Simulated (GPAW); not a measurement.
Records of electronic-structure calculations.

```
! title: NaAsF6 (R-3): the Na K absorption edge
! method: X-ray absorption from dipole matrix elements to empty bands, plane-wave PAW LDA (and 1 further level or step)
! program: GPAW 26.7.0
! settings of one run: absorber element Na, edge K, core hole FCH, cutoff 500 eV, 5×5×5 k-mesh, smearing width 0.02 eV, charge keyword 0 e, hole distance 5.097 Å, k mesh spectrum 6×6×6, empty bands 66, core width tabulated 0.3 eV
! cost: 6 runs, 5.1 min in all on 4 MPI ranks of Intel Xeon Platinum 8488C (Sapphire Rapids), shared host (the runs of this entry)
! notes: The holes are only 5.1 Å apart, so the shape is probably not converged with cell size; no larger cell was run here. The mesh is coarse (0.28 Å⁻¹ between points), so small maxima may be mesh ripples. The structure is a computed Materials Project entry and may be a hypothetical form.
! absorber and edge: Na K, atom 2 of the ground-state input (counted from 1)
! surroundings: 6 F at 2.28 Å (octahedral, site symmetry -3)
! highest intensity below 16 eV: 6.4 eV above the zero, height 2.66
! photon energy of the zero, with the added terms: 1063.4 eV (raw 1075.3 eV; LDA puts this hole about 6 eV below PBE, itself good to a few eV)
CELL_PARAMETERS angstrom
2.54832 1.47127 4.70729
-2.54832 1.47127 4.70729
0.00000 -2.94254 4.70729
ATOMIC_POSITIONS crystal
As 0.00000 0.00000 0.00000
Na 0.50000 0.50000 0.50000
F 0.34813 0.79001 0.07607
F 0.07607 0.34813 0.79001
F 0.79001 0.07607 0.34813
F 0.65187 0.20999 0.92393
F 0.92393 0.65187 0.20999
F 0.20999 0.92393 0.65187
```

[Logs are printed without paths, hosts, clocks, repeated set-up lines and the standing remarks that a program may print on its own settings, such as how far it seeks lower states.]

[Hosts, paths, dates, database ids (printed as entryN), source tags and the programs' standing remarks are cut or masked in the printed files.]

[Lists of maxima count a maximum above −3 eV only where it reaches 4 % of the highest in the window and stands out from its surroundings by 2 % of it (1.5 % where it reaches 55 %); shoulders and weaker maxima are passed over, and of the rest the first, up to two pre-edge ones and the few strongest are named.]
